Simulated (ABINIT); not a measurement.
Related calculations, starting from MgO (P6_3mc).

```xyz
4
Lattice="3.3078 0.0000 0.0000 -1.6539 2.8646 0.0000 0.0000 0.0000 4.9829" Properties=species:S:1:pos:R:3 pbc="T T T"
Mg    0.0000    1.9098    0.0108
Mg    1.6539    0.9549    2.5022
O     0.0000    1.9098    2.0053
O     1.6539    0.9549    4.4968
```

The cell and positions are those that the Materials Project relaxed with its own functionals (PBE, PBE+U or r2SCAN), kept fixed. This is not the form that MgO usually takes at ambient conditions.

One G0W0 run on LDA (3×3×4 mesh, 178 bands, screening to 179.6 eV, Godby-Needs plasmon pole) corrected all points of the mesh. The rows give the highest filled level at some of them and its correction, each set counted from its own valence top. Program: ABINIT 10.8.3.

```
              k point  LDA level (eV)  correction (eV)
(0.333, 0.333, 0.000)          -1.236           -0.215
(0.333, 0.000, 0.500)         -0.7895           -0.157
(0.333, 0.333, 0.250)         -0.7274           -0.147
(0.000, 0.000, 0.250)         -0.4987           -0.142
(0.333, 0.333, 0.500)         -0.3937           -0.102
                    Γ               0            0.000
```

Question: Fit the values against the LDA level by a straight line and predict the withheld point, (0.000, 0.000, 0.500) (LDA level = -0.6229). How good is the prediction?

Least squares: the means are x = -0.6076 and y = -0.127 eV; Σ(x − x̄)(y − ȳ) = 0.1438 and Σ(x − x̄)² = 0.8695, so the slope is 0.1654.

correction: -0.027 +0.1654 x eV, with an r.m.s. residual of 0.019 eV. It predicts -0.130 eV; the run gave -0.159 eV, a miss of −0.029 eV, 14 % of the range of the series. The form holds roughly.

A rigid shift has slope zero. Here the highest filled band is stretched by 16.5 %, and over these points the correction spans 0.21 eV.

Limits: not at the basis limit; coarse k mesh.

Wall times in the study that this comes from, which may hold more runs than are used here (ABINIT, LDA, MgO, 4 atoms, cutoff 38 Ha), all on 4 MPI ranks of Arm Neoverse V1, shared host:

| run | k-mesh | bands | screening cutoff | frequencies | wall time |
| --- | --- | --- | --- | --- | --- |
| SCF | 6×6×4 | – | – | – | 19 s |
| states at fixed density | 3×3×4 | 186 | – | – | 1.8 min |
| screening | 3×3×4 | 178 | 6.6 Ha | plasmon pole | 63 s |
| G0W0 self-energy | 3×3×4 | 178 | 6.6 Ha | plasmon pole | 10 min |

Each time is that of one step. Some steps read the files of earlier runs, which need not all be listed here.

[Paths, hosts, dates, memory and timing lines, banners, echoed tables and standing remarks are left out of the program output.]

[Logs are printed without paths, hosts, clocks, repeated set-up lines and the standing remarks that a program may print on its own settings, such as how far it seeks lower states.]

[Runs of the session that timed out or met a known fault of the program may be left out.]

[Hosts, paths, dates, database ids (printed as entryN), source tags and the programs' standing remarks are cut or masked in the printed files.]

[G0W0 gaps are taken among the corrected bands and points alone; a level outside them can change the order at an edge.]

[Where the unnamed code stands beside ABINIT at settings called matched, ABINIT's density can come from a denser mesh and the files from another edition; pairs whose starting gaps differed by over 0.03 eV were left out, so agreement reads better than it is.]
